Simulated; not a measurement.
All by the program, PBE, independent particles, without spin-orbit coupling, without spin polarisation; meshes and broadenings differ.

**Question.** Order these by least direct gap, lowest first.
A. GaAs (F-43m), 22.6 Å³ an atom
B. Ga2O3 (C2/m), 10.4 Å³ an atom
C. GaN (P6_3mc), 11.3 Å³ an atom
D. AlN (P6_3mc), 10.5 Å³ an atom

**Answer.** A (0.51 eV), C (1.96 eV), B (2.46 eV), D (4.21 eV).

For reference: GaN, least direct gap 1.96 eV, ε∞ = 5.88 along the first axis, strongest peak along the first axis at 7.87 eV; GaAs, least direct gap 0.51 eV, ε∞ = 14.21 along the first axis, strongest peak along the first axis at 4.24 eV; Ga2O3, least direct gap 2.46 eV, ε∞ = 4.09 along the first axis, strongest peak along the first axis at 9.53 eV; AlN, least direct gap 4.21 eV, ε∞ = 4.59 along the first axis, strongest peak along the first axis at 7.96 eV.

Wall times in the study that this comes from, which may hold more runs than are used here (PBE, cutoff 420 eV), on shared hosts:

| run | formula | atoms | k-mesh | dense mesh | hardware | wall time |
| --- | --- | --- | --- | --- | --- | --- |
| SCF and bands | GaN | 4 | 9×9×5 | – | 4 threads of Arm Neoverse V2 | 1.5 s |
| SCF and optical response | GaN | 4 | 9×9×5 | 9×9×5 | 4 threads of Arm Neoverse V2 | 25 s |
| SCF and bands | GaAs | 2 | 7×7×7 | – | 4 threads of Intel Xeon Platinum 8488C (Sapphire Rapids) | 0.85 s |
| SCF and optical response | GaAs | 2 | 7×7×7 | 12×12×12 | 4 threads of Intel Xeon Platinum 8488C (Sapphire Rapids) | 8.2 s |
| SCF and bands | Ga2O3 | 10 | 8×8×4 | – | 4 threads of Intel Xeon Platinum 8259CL at 2.50GHz (Skylake/Cascade Lake) | 8.5 s |
| SCF and optical response | Ga2O3 | 10 | 8×8×4 | 8×8×4 | 4 threads of Intel Xeon Platinum 8259CL at 2.50GHz (Skylake/Cascade Lake) | 1.7 min |
| SCF and bands | AlN | 4 | 9×9×5 | – | 4 threads of AMD EPYC (Zen 3) | 4.3 s |
| SCF and optical response | AlN | 4 | 9×9×5 | 9×9×5 | 4 threads of AMD EPYC (Zen 3) | 33 s |
